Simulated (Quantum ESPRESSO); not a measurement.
# AlN (P6_3mc): zone-centre phonons

Aim: the zone-centre modes of AlN (P6_3mc).

Calculated with Quantum ESPRESSO 7.5; DFT LDA, scalar-relativistic, plane waves, PseudoDojo norm-conserving pseudopotentials.

**What experiment says.**

“Electronic structure and chemical bonding anisotropy investigation of wurtzite AlN” (2011, arxiv:1112.6088) quotes from earlier work for AlN, wurtzite (literature value): lattice constant a (a lattice parameter, reported experimental value) 3.111 Å [Literature experimental value cited in the paper's theory part].

“Bond-bending modes and stability of tetrahedral semiconductors under high pressure: a puzzle of AlN” (2003, arxiv:cond-mat/0301045) reports for AlN, wurtzite, by Raman, backscattering, 514.5 nm (20 um thick crystal grown on sapphire by vapor phase epitaxy, 300 K): Raman mode (E2(low), bond-bending E2^1) 249 cm⁻¹; Raman mode (A1(TO)) 610 cm⁻¹; Raman mode (E2(high), E2^2) 657 cm⁻¹; Raman mode (E1(TO)) 669 cm⁻¹.

This is a report of a sequence of runs, with most program output left out.

The database entry behind the starting cell differs from later determinations by our own check (inner coordinate u about 0.002 short), so it need not match the best structure at ambient conditions.

**1. The starting structure**

Symmetry: P6_3mc, No. 186, hexagonal system. The conventional cell has a = 3.113 Å, b = 3.113 Å, c = 4.981 Å, α = 90.00°, β = 90.00°, γ = 120.00°. Nearest to Al lie 4 N at 1.89 Å. Nearest to N lie 4 Al at 1.89 Å. Farther neighbours and most contacts between anions are not listed.

**2. A first look**

Before anything dear is run, a loose run with smearing shows whether this is a metal and how far the cell is from rest.

The input, probe.in:

```
 &control
    calculation='scf',
    prefix='x',
    outdir='./tmp',
    pseudo_dir='./pseudo',
    tprnfor=.true.,
    tstress=.true.,
    verbosity='high',
 /
 &system
    ibrav=4,
    celldm(1)=5.88271743,
    celldm(3)=1.60006425,
    nat=4,
    ntyp=2,
    ecutwfc=92.0,
    occupations='smearing',
    smearing='gaussian',
    degauss=0.01,
 /
 &electrons
    conv_thr=1.0d-07,
    mixing_beta=0.7,
    electron_maxstep=100,
 /
ATOMIC_SPECIES
 Al     26.9815  Al.upf
 N      14.0070  N.upf
ATOMIC_POSITIONS crystal
 Al     0.333333330   0.666666670   0.000000000
 Al     0.666666670   0.333333330   0.500000000
 N      0.333333330   0.666666670   0.380000000
 N      0.666666670   0.333333330   0.880000000
K_POINTS automatic
 6 6 4 0 0 0
```

Started as:

```
$ OMP_NUM_THREADS=1 mpirun -n 8 pw.x -nk 8 -in probe.in > probe.out
```

Run time: 3.7 s. Hardware: 8 MPI ranks of Arm Neoverse V1, shared host.

Numbers from this step:

| Item | Value |
| --- | --- |
| volume per atom | 10.45 Å³ |
| pressure | -5.885 GPa |
| gap on the k-mesh | 4.256 eV |

A gap of 4.3 eV opens on this mesh, so the crystal is taken as an insulator; the start stands at -5.9 GPa.

**3. Relaxation**

The relaxation runs at a cutoff a fifth above that of the response, since stress converges more slowly with the basis than frequencies do. Forces and stress are brought to rest with tight thresholds.

The input, relax.in:

```
 &control
    calculation='vc-relax',
    prefix='x',
    outdir='./tmp',
    pseudo_dir='./pseudo',
    tprnfor=.true.,
    tstress=.true.,
    forc_conv_thr=2.0d-05,
    etot_conv_thr=1.0d-07,
    nstep=40,
 /
 &system
    ibrav=4,
    celldm(1)=5.88271743,
    celldm(3)=1.60006425,
    nat=4,
    ntyp=2,
    ecutwfc=110,
    occupations='fixed',
    nbnd=10,
 /
 &electrons
    conv_thr=1.0d-11,
    mixing_beta=0.7,
    electron_maxstep=100,
 /
 &ions
 /
 &cell
    press_conv_thr=0.2,
 /
ATOMIC_SPECIES
 Al     26.9815  Al.upf
 N      14.0070  N.upf
ATOMIC_POSITIONS crystal
 Al     0.333333330   0.666666670   0.000000000
 Al     0.666666670   0.333333330   0.500000000
 N      0.333333330   0.666666670   0.380000000
 N      0.666666670   0.333333330   0.880000000
K_POINTS automatic
 9 9 4 0 0 0
```

Started as:

```
$ OMP_NUM_THREADS=1 mpirun -n 8 pw.x -nk 8 -in relax.in > relax.out
```

The job ended after 38 s (8 MPI ranks; 5 min of CPU time).

The steps of the relaxation:

| step | energy less that of the first step (eV) | largest force (eV/Å) | pressure (GPa) | volume (Å³) |
| --- | --- | --- | --- | --- |
| 1 | 0.0000 | 0.1141 | -5.86 | 41.80 |
| 2 | -0.0238 | 0.0332 | 0.13 | 40.57 |
| 3 | -0.0239 | 0.0234 | 0.00 | 40.59 |
| 4 | -0.0240 | 0.0117 | -0.03 | 40.59 |
| 5 | -0.0241 | 0.0000 | -0.01 | 40.58 |
| 6 | -0.0241 | 0.0002 | 0.00 | 40.58 |
| 7 | -0.0239 | 0.0002 | 0.00 | 40.58 |

| conventional cell, symmetrised | before | after | change |
| --- | --- | --- | --- |
| a (Å) | 3.113 | 3.082 | -1.0 % |
| b (Å) | 3.113 | 3.082 | -1.0 % |
| c (Å) | 4.981 | 4.933 | -1.0 % |
| volume (Å³/atom) | 10.45 | 10.15 | -2.9 % |

Final coordinates:

```
CELL_PARAMETERS angstrom
3.08203 0.00000 0.00000
-1.54101 2.66912 0.00000
0.00000 0.00000 4.93328
ATOMIC_POSITIONS crystal
Al 0.33333 0.66667 0.99902
Al 0.66667 0.33333 0.49902
N 0.33333 0.66667 0.38098
N 0.66667 0.33333 0.88098
```

The last row of the table of steps is pw.x's closing run on a basis chosen anew for the final cell, so its energy can jump.

This step gave:

| Item | Value |
| --- | --- |
| volume per atom | 10.15 Å³ |
| pressure | 0 GPa |
| gap on the k-mesh | 4.493 eV |

The volume changes by -2.9 % from the cell with which this run began.

**4. Self-consistent run for the response**

Perturbation theory inherits every error of the wavefunctions, so the threshold is set near the limit of the arithmetic. With a gap, occupations are fixed, which also allows the response to an electric field.

The input, scf.in:

```
 &control
    calculation='scf',
    prefix='x',
    outdir='./tmp',
    pseudo_dir='./pseudo',
    tprnfor=.true.,
    tstress=.true.,
 /
 &system
    ibrav=4,
    celldm(1)=5.8241909,
    celldm(3)=1.6006608,
    nat=4,
    ntyp=2,
    ecutwfc=92.0,
    occupations='fixed',
    nbnd=10,
 /
 &electrons
    conv_thr=1.0d-12,
    mixing_beta=0.7,
    electron_maxstep=100,
 /
ATOMIC_SPECIES
 Al     26.9815  Al.upf
 N      14.0070  N.upf
ATOMIC_POSITIONS crystal
 Al     0.333333333   0.666666667  -0.000975694
 Al     0.666666667   0.333333333   0.499024306
 N      0.333333333   0.666666667   0.380975694
 N      0.666666667   0.333333333   0.880975694
K_POINTS automatic
 9 9 4 0 0 0
```

Started as:

```
$ OMP_NUM_THREADS=1 mpirun -n 8 pw.x -nk 8 -in scf.in > scf.out
```

Elapsed: 7.1 s, on 8 MPI ranks.

This step gave:

| Item | Value |
| --- | --- |
| pressure | 0.01700 GPa |

The cell stands at 0.017 GPa, close enough for phonons.

**5. Zone-centre response**

At q = 0 one unit cell holds all displacements; symmetry groups them into irreducible representations that are solved one by one. The response to a field gives ε∞ and the Born charges, which polar modes need.

The input, ph.in:

```
phonons
 &inputph
    prefix='x',
    outdir='./tmp',
    fildyn='g.dyn',
    tr2_ph=1.0d-18,
    epsil=.true.,
 /
0.000000000000 0.000000000000 0.000000000000
```

Started as:

```
$ OMP_NUM_THREADS=1 mpirun -n 8 ph.x -nk 8 -in ph.in > ph.out
```

The job ended after 2.1 min (8 MPI ranks).

Read from the output:

* miss of the charge sum rule: 0.002600 e
* largest acoustic frequency at the zone centre before the sum rule: 1.21 cm⁻¹
* highest optical zone-centre mode (no LO-TO term): 735.9 cm⁻¹
* lowest optical zone-centre mode: 241.6 cm⁻¹
* mean high-frequency dielectric constant: 4.419
* largest Born charge in size (third of the trace): 2.562 e

Born charge (rows field, columns displacement), before the sum rule (e), principal values of the symmetric part by kind of site:

| atom | atoms with these values | low | middle | high | mean |
| --- | --- | --- | --- | --- | --- |
| Al1 | 2 | 2.51 | 2.51 | 2.67 | 2.56 |
| N3 | 2 | -2.67 | -2.51 | -2.51 | -2.56 |

In full for Al1:

```
2.51 0.00 0.00
0.00 2.51 0.00
0.00 0.00 2.67
```

High-frequency dielectric tensor:

```
4.35 0.00 0.00
0.00 4.35 0.00
0.00 0.00 4.56
```

The acoustic modes at Γ come out as far as 1.2 cm⁻¹ from zero, where they should vanish, a small numerical error; the Born charges miss their sum rule by 0.0026 e, which is good.

**6. Zone-centre analysis**

A rigid shift of the crystal must cost nothing, but grids and finite bases break this; the acoustic sum rule is imposed before the matrix is diagonalised again. With Born charges the intensities follow, and the static dielectric tensor.

The input, dynmat.in:

```
 &input
    fildyn='g.dyn',
    asr='crystal',
    fileig='dynmat.eig',
    lperm=.true.,
 /
```

Started as:

```
$ dynmat.x -in dynmat.in > dynmat.out
```

It took 0.45 s on 1 thread.

Numbers from this step:

```yaml
mean_static_dielectric_constant: 8.378
```

Unit eigenvectors of the mass-weighted matrix after the sum rule; no LO-TO term. The modes at Γ (shares of kinetic energy by element, %):

| mode | frequency (cm⁻¹) | symmetry | Al % | N % |
| --- | --- | --- | --- | --- |
| 1 | 0.0 | acoustic | 66 | 34 |
| 2 | 0.0 | acoustic | 66 | 34 |
| 3 | 0.0 | acoustic | 66 | 34 |
| 4 | 241.6 | E2 | 71 | 29 |
| 5 | 241.6 | E2 | 71 | 29 |
| 6 | 554.8 | B1 | 100 | 0 |
| 7 | 625.4 | A1 | 34 | 66 |
| 8 | 672.8 | E2 | 29 | 71 |
| 9 | 672.8 | E2 | 29 | 71 |
| 10 | 683.5 | E1 | 34 | 66 |
| 11 | 683.5 | E1 | 34 | 66 |
| 12 | 735.9 | B1 | 0 | 100 |

Displacements in mode 5 (241.6 cm⁻¹), the largest set to 1:
```
Al1  1.00  0.20  0.00
Al2 -1.00 -0.20  0.00
N3  -0.89 -0.17  0.00
N4   0.89  0.17  0.00
```

Displacements in mode 11 (683.5 cm⁻¹), the largest set to 1:
```
Al1 -0.26 -0.52  0.00
Al2 -0.26 -0.52  0.00
N3   0.50  1.00  0.00
N4   0.50  1.00  0.00
```

Degenerate modes summed, no LO-TO term. Lines of the infrared spectrum (strongest = 100):

| position (cm⁻¹) | lines merged | label | IR intensity, relative |
| --- | --- | --- | --- |
| 242 | 2 | E2 | 0.0 |
| 555 | 1 | B1 | 0.0 |
| 625 | 1 | A1 | 57 |
| 673 | 2 | E2 | 0.0 |
| 684 | 2 | E1 | 100 |
| 736 | 1 | B1 | 0.0 |

Static dielectric tensor (ions relaxed, fixed cell):

```
7.89 0.00 0.00
0.00 7.89 0.00
0.00 0.00 9.36
```

The rule moves no optical mode by more than 0.1 cm⁻¹.

**7. Modes along a direction of q (1 0 0)**

A longitudinal polar mode sets up a macroscopic field that stiffens it; the term hangs on the direction from which q goes to zero.

The input, dynmat.in:

```
 &input
    fildyn='g.dyn',
    asr='crystal',
    fileig='dynmat.eig',
    q(1)=1.0,
    q(2)=0.0,
    q(3)=0.0,
 /
```

Started as:

```
$ dynmat.x -in dynmat.in > dynmat.out
```

Elapsed: 0.45 s, on 1 thread.

This step gave:

| Quantity | Value |
| --- | --- |
| highest mode moved by the LO-TO term | 920.8 cm⁻¹ |

Zone-centre frequencies as printed; negative means imaginary. Modes:

| mode | frequency (cm⁻¹) |
| --- | --- |
| 1 | 0 |
| 2 | 0 |
| 3 | 0 |
| 4 | 241.6 |
| 5 | 241.6 |
| 6 | 554.8 |
| 7 | 625.4 |
| 8 | 672.9 |
| 9 | 672.9 |
| 10 | 683.5 |
| 11 | 735.9 |
| 12 | 920.8 |

The field moves one mode, from 684 to 921 cm⁻¹; the others stay.

**8. The LO-TO splitting (0 0 1)**

The input, dynmat.in:

```
 &input
    fildyn='g.dyn',
    asr='crystal',
    fileig='dynmat.eig',
    q(1)=0.0,
    q(2)=0.0,
    q(3)=1.0,
 /
```

Started as:

```
$ dynmat.x -in dynmat.in > dynmat.out
```

Wall time 0.45 s (1 thread).

Read from the output:

| Property | Result |
| --- | --- |
| highest mode moved by the LO-TO term | 895.5 cm⁻¹ |

Zone-centre frequencies as printed; negative means imaginary. Modes:

| mode | frequency (cm⁻¹) |
| --- | --- |
| 1 | 0 |
| 2 | 0 |
| 3 | 0 |
| 4 | 241.6 |
| 5 | 241.6 |
| 6 | 554.8 |
| 7 | 672.9 |
| 8 | 672.9 |
| 9 | 683.5 |
| 10 | 683.5 |
| 11 | 735.9 |
| 12 | 895.5 |

The field moves one mode, from 625 to 896 cm⁻¹; the others stay.

**9. Modes along a direction of q (1 1 1)**

The input, dynmat.in:

```
 &input
    fildyn='g.dyn',
    asr='crystal',
    fileig='dynmat.eig',
    q(1)=1.0,
    q(2)=1.0,
    q(3)=1.0,
 /
```

Started as:

```
$ dynmat.x -in dynmat.in > dynmat.out
```

It took 0.45 s on 1 thread.

Read from the output:

- highest mode moved by the LO-TO term: 913.2 cm⁻¹

Zone-centre frequencies as printed; negative means imaginary. Modes:

| mode | frequency (cm⁻¹) |
| --- | --- |
| 1 | 0 |
| 2 | 0 |
| 3 | 0 |
| 4 | 241.6 |
| 5 | 241.6 |
| 6 | 554.8 |
| 7 | 644.5 |
| 8 | 672.9 |
| 9 | 672.9 |
| 10 | 683.5 |
| 11 | 735.9 |
| 12 | 913.2 |

The field moves 2 modes; the highest of them now lies at 913 cm⁻¹, where the highest that moved away lay at 684.

**10. What came out**

| Property | Result |
| --- | --- |
| space group after relaxation | P6_3mc |
| volume per atom | 10.1 Å³ |
| gap on the k-mesh | 4.49 eV |
| highest optical zone-centre mode (no LO-TO term) | 735.9 cm⁻¹ |
| lowest optical zone-centre mode | 241.6 cm⁻¹ |
| highest mode moved by the LO-TO term | 920.8 cm⁻¹ |
| mean high-frequency dielectric constant | 4.42 |
| largest Born charge in size (third of the trace) | 2.56 e |
| mean static dielectric constant | 8.38 |
| imaginary optical modes at the zone centre (no q mesh in this session) | none |

**Reading.** At the LDA level the optical modes of AlN (P6_3mc) at the zone centre (no LO-TO term) run from 242 to 736 cm⁻¹. Along the directions run, the highest mode that the macroscopic field moves lies at 921 cm⁻¹. Lattice motion raises the mean dielectric constant from 4.419 to 8.378. The Born charge of N is -2.562 e against a formal charge of -3, somewhat under it. Of the 9 optical modes, 4 are Raman active alone, 2 are silent and 3 are both infrared and Raman active. These are harmonic frequencies at zero temperature: anharmonic shifts and linewidths and thermal expansion are left out.

Calculation against experiment:

| quantity | measured | LDA PseudoDojo norm-conserving, Quantum ESPRESSO |
| --- | --- | --- |
| lattice constant a (Å) | 3.111 | 3.082 (-0.9 %) |
| Raman mode, E2(low), bond-bending E2^1 (cm⁻¹) | 249 | 242 (-3.0 %) |
| Raman mode, A1(TO) (cm⁻¹) | 610 | 625 (+2.5 %) |
| Raman mode, E2(high), E2^2 (cm⁻¹) | 657 | 673 (+2.4 %) |
| Raman mode, E1(TO) (cm⁻¹) | 669 | 684 (+2.2 %) |

Measured values from arxiv:1112.6088 (2011) and arxiv:cond-mat/0301045 (2003).

Verdict: Measured modes were matched to the nearest mode of that symmetry; at LDA PseudoDojo norm-conserving, Quantum ESPRESSO, 4 of them have a partner, and the computed frequencies miss them by 2.5 % on average (mean signed +1.0 %), which is good agreement. The lattice constant a is off by -0.9 %: fair agreement. The grades are ours: good and fair within 0.7 and 1.5 % for the lattice constant a and 3 and 7 % for the Raman mode. For lattice constants and Raman mode the calculation has a static lattice, without zero-point motion or thermal expansion (measured at up to 300 K).

[Host names and launcher messages were left out of these logs when they were recorded.]

[Logs are printed without paths, hosts, clocks, repeated set-up lines and the standing remarks that a program may print on its own settings, such as how far it seeks lower states.]

[Hosts, paths, dates, database ids (printed as entryN), source tags and the programs' standing remarks are cut or masked in the printed files.]
